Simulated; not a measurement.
# The (100) face of CsCl-type YZn (8-atom slab): surface electronic structure

Wanted: the bands by layer, the work function or ionisation potential, and valence spectra of the (100) face of CsCl-type YZn (8-atom slab).

Method: DFT, LDA, plane-wave PAW, default files, scalar-relativistic.

## Step 1: Starting point

Symmetry: Pm-3m, No. 221, cubic system. The conventional cell has a = 3.560 Å, b = 3.560 Å, c = 3.560 Å, α = 90.00°, β = 90.00°, γ = 90.00°. Y has 8 Zn at 3.08 Å nearest. Nearest to Zn lie 8 Y at 3.08 Å. Farther neighbours are not listed.

## Step 2: The crystal that the slab is cut from

The crystal itself, as given and without relaxation, is the reference for what the surface changes.

The input, input.yaml:

```yaml
crystal:
  lattice:
    - [3.56, 0.0, 0.0]
    - [0.0, 3.56, 0.0]
    - [0.0, 0.0, 3.56]
  atoms:
    - { symbol: "Y", position: [0.0, 0.0, 0.0] }
    - { symbol: Zn, position: [0.5, 0.5, 0.5] }
kpoints:
  mp_grid: { grid: [12, 12, 12] }
scf:
  occupations: { method: fermi_dirac, width: 0.05 }
  n_extra_bands: 12
hamiltonian:
  xc: lda
  pseudopotentials: { kind: paw }
output:
  forces: true
  stress: true
  efg: { contact_densities: true }
  dos:
    projected: true
    de: 0.05
    e_range: [-30, 12]
    nscf_kmesh: { grid: [16, 16, 16] }
```

Launch:

```
$ dft run input.yaml --threads 4 --pin off --max-ram 8192MiB --backend cpu --events-out ev --progress --plain --runs-dir out
```

Numbers of over 12 decimals in the logs are rounded to 6 here.

What it wrote:

```text
scf.n_extra_bands = 12 over 12 filled bands (N_el = 23.0): the run solves 24 bands
Y: output.efg is read without spin–orbit coupling, which moves field gradients at and beside such atoms by some per cent and up to a factor of two; PAW files take it under magnetization.noncollinear and magnetization.spin_orbit
Engine: dft, aarch64-unknown-linux-gnu
Pseudopotentials: kind: paw
Pseudopotential: Y, paw, valence charge 11, recommended cutoff 420 eV (normal), Y.paw
Pseudopotential: Zn, paw, valence charge 12, recommended cutoff 420 eV (normal), Zn.paw
Functional definition: SPW92
  exchange = slater_x
  correlation = pw_c
Crystal: 2 atoms, lattice volume = 45.118 Å³
Basis set: ecut = 420 eV, 895 PW (Γ)
Bands: 24, of which v1, the nominal top of the filled ones, is band 12 counted from 1 (11 counted from 0)
Symmetry: 48 space group operations
Space group: Pm-3m (ITA 221), of the structure as read, at distance tolerance 3.6e-5 Å
k-points: 84 of 1728
Non-local potential: Y, projectors of the file, l = 0: 3, l = 1: 2, l = 2: 2, l = 3: 1
Non-local potential: Zn, projectors of the file, l = 0: 2, l = 1: 2, l = 2: 3, l = 3: 1
PAW form: soft (Blöchl's): semilocal exchange-correlation on the pseudo side does not see the compensation charge
PAW frozen core: Y, regenerated for the run's functional, and the local potential with it (the file was generated under x = pbe(κ = 0.804, μ = 0.219515), c = pbe(β = 0.066725))
PAW frozen core: Zn, regenerated for the run's functional, and the local potential with it (the file was generated under x = pbe(κ = 0.804, μ = 0.219515), c = pbe(β = 0.066725))
PAW one-centre angular grid: Y, 590 points (default); XC on 64 Gauss nodes
PAW one-centre angular grid: Zn, 590 points (default); XC on 64 Gauss nodes
Initial density: superposition of atomic densities (neutral atoms: chi_scale 0, normalization atom), corrected by the library's trained network
Initial wavefunctions: pseudopotential atomic-orbital guess
Functional: x = slater, c = lda
SCF iter   1: F=—  HF=-6992.512273 eV  |F-HF|=—  |Δ(HF+E_count)|=         —  Δρ=5.36e-3  dr2=4.31e-3  ethr=1.77e-3  ⟨swp⟩=5.5  Hψ=9356  notcnv=0  defer=170
preconditioner: auto → none  [metal: Δε(μ)=0.014 eV  Ē_g=18.636 eV  σ=0.050 eV  W_gap=0.07  n_scr=6 (ndim 8)  ℏωp=25.3 eV  f_vac=0.000  D(μ)=2.58/eV (n_scr^D=26)  sad-step TF]
SCF iter   2: F=—  HF=-6992.510896 eV  |F-HF|=—  |Δ(HF+E_count)|=   1.38e-3  Δρ=2.58e-3  dr2=1.19e-3  ethr=1.87e-5  ⟨swp⟩=2.0  Hψ=3181  notcnv=0  defer=251
SCF iter   3: F=—  HF=-6992.510942 eV  |F-HF|=—  |Δ(HF+E_count)|=   4.61e-5  Δρ=1.76e-3  dr2=8.07e-4  ethr=5.17e-6  ⟨swp⟩=2.0  Hψ=2638  notcnv=0  defer=251
SCF iter   4: F=—  HF=-6992.510658 eV  |F-HF|=—  |Δ(HF+E_count)|=   2.84e-4  Δρ=2.58e-4  dr2=2.38e-5  ethr=3.51e-6  ⟨swp⟩=2.0  Hψ=2124  notcnv=0  defer=251
SCF iter   5: F=—  HF=-6992.510651 eV  |F-HF|=—  |Δ(HF+E_count)|=   6.22e-6  Δρ=6.18e-5  dr2=1.73e-6  ethr=1.04e-7  ⟨swp⟩=2.1  Hψ=2416  notcnv=0  defer=251
SCF iter   6: F=-6992.510652 eV  HF=-6992.510652 eV  |F-HF|=2.54e-8  |Δ(HF+E_count)|=   3.62e-7  Δρ=1.31e-5  dr2=9.99e-8  ethr=4.35e-10  ⟨swp⟩=7.4  Hψ=9115  notcnv=0
SCF 1 converged in 6 iterations: F = -6992.510652 eV  dr2 = 9.99e-8
  greatest PAW one-centre occupation: 0.992 electrons in one spin orbital (limit 2), on the Y atom at site 0 (counted from 0), in its partial waves of l = 0
NSCF: frozen V_eff on 165 k-points
SCF converged after 6 iterations
Free energy (F): -6992.510652 eV
Harris-Foulkes:  -6992.510652 eV  (|F-HF|=2.54e-8)
Internal energy: -6992.489761 eV  (E = F + TS)
E sigma→0 (E₀):  -6992.500206 eV
Entropy (-TS):   -0.020891 eV (-10.446 meV/atom)
Fermi energy:    10.189675 eV
--- Per-component energies (eV) ---
  E_band       = -68.339014
  E_kinetic    = 436.980827
  E_local      = -2256.947588  (includes V_loc(G=0)·N_el)
  E_nonlocal   = 665.200354
  E_hartree    = 892.956484
  E_xc         = -308.017355
  E_vxc        = -252.936689  (∫ρ·V_xc dr)
  E_paw        = -4475.753135  (= ΣΔE_a)
  E_vpaw       = -446.543183  (= ΣTr[D̂ρ^β])
  E_aug_tail   = -0.000380  (compensation charges beyond the density's cutoff)
  E_ewald      = -1948.795695
  E_core_change = 1.886727  (= ΣΔE_core)
  E_smearing   = -0.020891  (= −TS)
  E_closure    = -0.000000  (closes the sum)
  Σ components = -6992.510652   (vs F -6992.510652, Δ=0.00e0)
--- Forces (eV/Å), atoms counted from 1 ---
  atom   1  Y     -0.00000000     0.00000000    -0.00000000
  atom   2  Zn     0.00000000    -0.00000000     0.00000000
  max |Σ_I F_I| component: 3.18e-29 eV/Å
--- Stress (GPa, compression-positive) ---
       -4.567131      -0.000000       0.000000
        0.000000      -4.567131       0.000000
        0.000000       0.000000      -4.567131
  P = ⅓ Tr σ = -4.5671 GPa (-45.671 kbar)
--- PAW observables at the nuclei: V_zz in 10²¹ V/m², potentials from the cell's mean, atoms counted from 1 ---
  atom   1  Y  V_zz =    -0.000000   η = 0.0000   by run symmetry: forbidden
            electrostatic potential = -5716.343462 V   contact ρ = 441935.062010 e/Å³
  atom   2  Zn V_zz =    -0.000000   η = 0.0000   by run symmetry: forbidden
            electrostatic potential = -3945.516462 V   contact ρ = 165766.908956 e/Å³
--- Band table (eV; the first three rows and the last of 84) ---
  k-point 0: bands = [... 8 lower, 3.2517, 3.2517, 10.1396, 10.1396, 14.4526, 14.4526, 14.4526, 14.8954, ... 8 higher]
  k-point 1: bands = [... 8 lower, 3.2497, 3.2531, 10.1239, 10.1645, 13.7943, 13.7943, 14.4602, 14.5349, ... 8 higher]
  k-point 2: bands = [... 8 lower, 3.2570, 3.5494, 9.9568, 10.2350, 13.0534, 13.0534, 14.0040, 14.4812, ... 8 higher]
  k-point 83: bands = [... 8 lower, 3.3976, 8.3087, 8.3087, 8.3087, 9.6099, 15.4646, 15.4646, 15.4646, ... 8 higher]
```

It took 3.5 s on 4 threads of Arm Neoverse V1, shared host; peak memory 0.43 GiB; 12 s of CPU time.

Numbers from this step:

```
free energy                                    : -6992.5107 eV
energy at zero smearing                        : -6992.5002 eV
smearing term TS                               : 0.02089 eV
Fermi energy                                   : 10.19 eV
symmetry operations                            : 48
pressure                                       : -4.567 GPa
zero of energy                                 : Fermi level
share of occupied states in no projected shell : 0.0215 of the occupied states in the window
DOS at the Fermi level                         : 2.992 states/eV/cell
```

Simulated valence spectra by photon energy, shown to 13 eV, since a deeper line would dwarf them at some energies; the 100 % can be that line's tail at the edge; this run's widths, added to any smearing of the DOS itself: Gaussian 0.15 eV, Lorentzian 0.2 eV plus 0.05 an eV of depth. The intensity by binding energy, zero at the Fermi level; values in % of the maximum within 13 eV:

```tsv
binding energy (eV)	21.2 eV	150 eV	1486.7 eV	5414.7 eV	8047.8 eV
-1.0	2.55	0.161	0.286	0.659	0.980
-0.5	6.29	0.220	0.474	1.05	1.51
0.0	63.2	0.864	3.01	5.97	7.89
0.5	68.0	0.944	3.33	7.29	10.4
1.0	79.5	1.13	4.06	10.5	16.3
1.5	69.3	1.06	3.72	10.4	16.9
2.0	26.7	0.667	1.88	6.09	10.5
2.5	16.1	0.621	1.44	4.73	8.26
3.0	14.5	0.711	1.49	4.74	8.18
3.5	20.6	0.989	2.19	7.57	13.3
4.0	35.8	1.60	4.11	17.1	31.3
4.5	18.8	1.76	3.59	15.0	27.8
5.0	9.68	2.32	3.45	11.3	20.3
5.5	7.35	3.82	4.62	10.5	17.2
6.0	9.90	8.17	8.74	13.0	17.9
6.5	28.8	28.2	28.5	31.0	33.9
7.0	97.9	97.9	97.9	97.9	98.0
7.5	27.5	27.1	27.2	27.7	28.1
8.0	8.24	7.92	8.03	8.63	9.16
8.5	3.89	3.62	3.74	4.35	4.88
9.0	2.29	2.06	2.18	2.80	3.34
9.5	1.52	1.33	1.46	2.10	2.64
10.0	1.09	0.930	1.06	1.73	2.30
10.5	0.827	0.687	0.829	1.54	2.13
11.0	0.651	0.530	0.681	1.44	2.07
11.5	-	0.422	0.585	1.40	2.07
12.0	-	0.345	0.523	1.41	2.13
12.5	-	0.288	0.482	1.45	2.24
```

Maxima picked by a test of local sharpness, so broad peaks and shoulders can be missing; peaks within 0.45 eV of a curve's cut are left out. Valence peaks, by row:

```tsv
photon energy (eV)	binding energy (eV)	height (% of the maximum within 13 eV)	main shell	its share (%)
21.2	7	100	Zn 3d	91.35
21.2	4	36.22	Y 4d	96.41
21.2	1.2	88.17	Y 4d	98.97
21.2	0.15	81.69	Y 4d	98.83
150	7	100	Zn 3d	99.9
1487	22.6	44.54	Y 4p	99.68
1487	7	100	Zn 3d	99.34
1487	4.1	4.324	Zn 4s	36.3
1487	1.2	4.553	Y 4d	74.59
5415	22.6	252.3	Y 4p	99.8
5415	7	100	Zn 3d	96.82
5415	4.15	18.74	Zn 4s	73.15
5415	1.25	12.29	Y 4d	43.02
5415	0.15	7.831	Y 4d	62.81
8048	22.6	419	Y 4p	99.79
8048	7	100	Zn 3d	94.16
8048	4.15	34.64	Zn 4s	79.59
8048	1.25	19.7	Y 5s	49.5
8048	0.15	10.46	Y 4d	51.82
```

Recipe: projected DOS times atomic cross section and asymmetry factor (unpolarised light, 45° from the beam), occupied states only, Fermi edge at 300 K, a Lorentzian width of 0.2 eV growing by 0.05 eV per eV of binding energy, and a resolution of 0.15 eV. Curves are cut 10 eV under the photon energy, above any shell that the free atom's threshold puts out of reach, or at the lower edge of the window: 11.2 eV at 21.2 eV, 24.3 eV at 150 eV, 24.3 eV at 1486.7 eV, 24.3 eV at 5414.7 eV and 24.3 eV at 8047.8 eV. Matrix elements of the solid and inelastic losses aren't modelled, nor non-dipole terms, which matter above 3 keV.

How the area divides among the shells (%):

```tsv
shell	21.2 eV	150 eV	1486.7 eV	5414.7 eV	8047.8 eV
Y 5s	0.2	0.1	0.7	2.0	2.7
Y 4p	0.0	5.5	46.3	78.0	82.1
Y 4d	71.6	2.0	4.4	2.0	1.4
Zn 4s	0.1	0.3	1.6	4.1	5.2
Zn 3d	27.8	92.1	46.9	13.6	8.4
```

Cross sections used, in Mb an electron:

```tsv
shell	21.2 eV	150 eV	1486.7 eV	5414.7 eV	8047.8 eV
Y 5s	0.034	0.0081	2.0e-4	1.6e-5	6.6e-6
Y 4p	-	0.051	0.0021	8.9e-5	2.9e-5
Y 4d	4.2	0.040	4.0e-4	4.7e-6	1.0e-6
Zn 4s	0.018	0.016	4.0e-4	2.8e-5	1.1e-5
Zn 3d	0.39	0.51	0.0011	8.0e-6	1.5e-6
```

At this lattice the functional leaves a pressure of -4.6 GPa, which narrows the bands against the functional's own equilibrium. At the Fermi level the DOS is 2.99 states/eV a cell, and on the broadened curves Y 4d holds 78 % of the total there.

(Part 1 of 3 ends here.)

[Logs are printed without paths, hosts, clocks, repeated set-up lines and the standing remarks that a program may print on its own settings, such as how far it seeks lower states.]

[Hosts, paths, dates, database ids (printed as entryN), source tags and the programs' standing remarks are cut or masked in the printed files.]

[Maps of the electrostatic potential energy from the program leave out the sawtooth potential of an applied field or a dipole correction, so their vacuum need not be flat; work functions include it.]
